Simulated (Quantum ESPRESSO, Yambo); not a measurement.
Two runs on BN (R3m).

```cif
data_structure
_symmetry_space_group_name_H-M 'P 1'
_symmetry_Int_Tables_number 1
_cell_length_a 3.6693
_cell_length_b 3.6693
_cell_length_c 3.6693
_cell_angle_alpha 39.872
_cell_angle_beta 39.872
_cell_angle_gamma 39.872
_cell_volume 18.29
loop_
_atom_site_label
_atom_site_type_symbol
_atom_site_fract_x
_atom_site_fract_y
_atom_site_fract_z
_atom_site_occupancy
B1 B 0.99967 0.99967 0.99967 1
N2 N 0.33276 0.33276 0.33276 1
```

The cell and positions are those that the Materials Project relaxed with its own functionals (PBE, PBE+U or r2SCAN), kept fixed. This is not the form that BN usually takes at ambient conditions.

The first (Yambo, G0W0 on LDA, norm-conserving files, 4×4×4 mesh, 45 bands, screening to 129.3 eV, Godby-Needs plasmon pole) moved the gap on the mesh from 4.68 eV to 6.40 eV.

**Question.** What gap does the second give (Yambo, evGW0 on LDA, norm-conserving files, 4×4×4 mesh, 45 bands, screening to 129.3 eV, Godby-Needs plasmon pole, carried to self-consistency)?

6.63 eV, that is +0.22 eV from the first. Updating the levels in G widens the gap a little.

A denser mesh or path gives a starting gap of 4.08 eV: the GW mesh misses a band edge, so its gaps are not the fundamental one.

The 4×4×4 mesh is coarse for this cell, which bears on the long-range parts of exchange and screening.

Measured cost of this study's runs, whether or not they are used above (LDA, BN, 2 atoms, cutoff 72 Ry), all on 4 MPI ranks of Arm Neoverse V2, shared host:

| program | run | k-mesh | bands | wall time |
| --- | --- | --- | --- | --- |
| Quantum ESPRESSO's pw.x | SCF | 10×10×10 | – | 6.7 s |
| Quantum ESPRESSO's pw.x | states at fixed density | 4×4×4 | 45 | 2.3 s |

Each time is that of one step. Some steps read the files of earlier runs, which need not all be listed here.

[Paths, hosts, dates, memory and timing lines, banners, echoed tables and standing remarks are left out of the program output.]

[Logs are printed without paths, hosts, clocks, repeated set-up lines and the standing remarks that a program may print on its own settings, such as how far it seeks lower states.]

[Runs of the session that timed out or met a known fault of the program may be left out.]

[Hosts, paths, dates, database ids (printed as entryN), source tags and the programs' standing remarks are cut or masked in the printed files.]

[This study's Quantum ESPRESSO runs used version 7.5.]
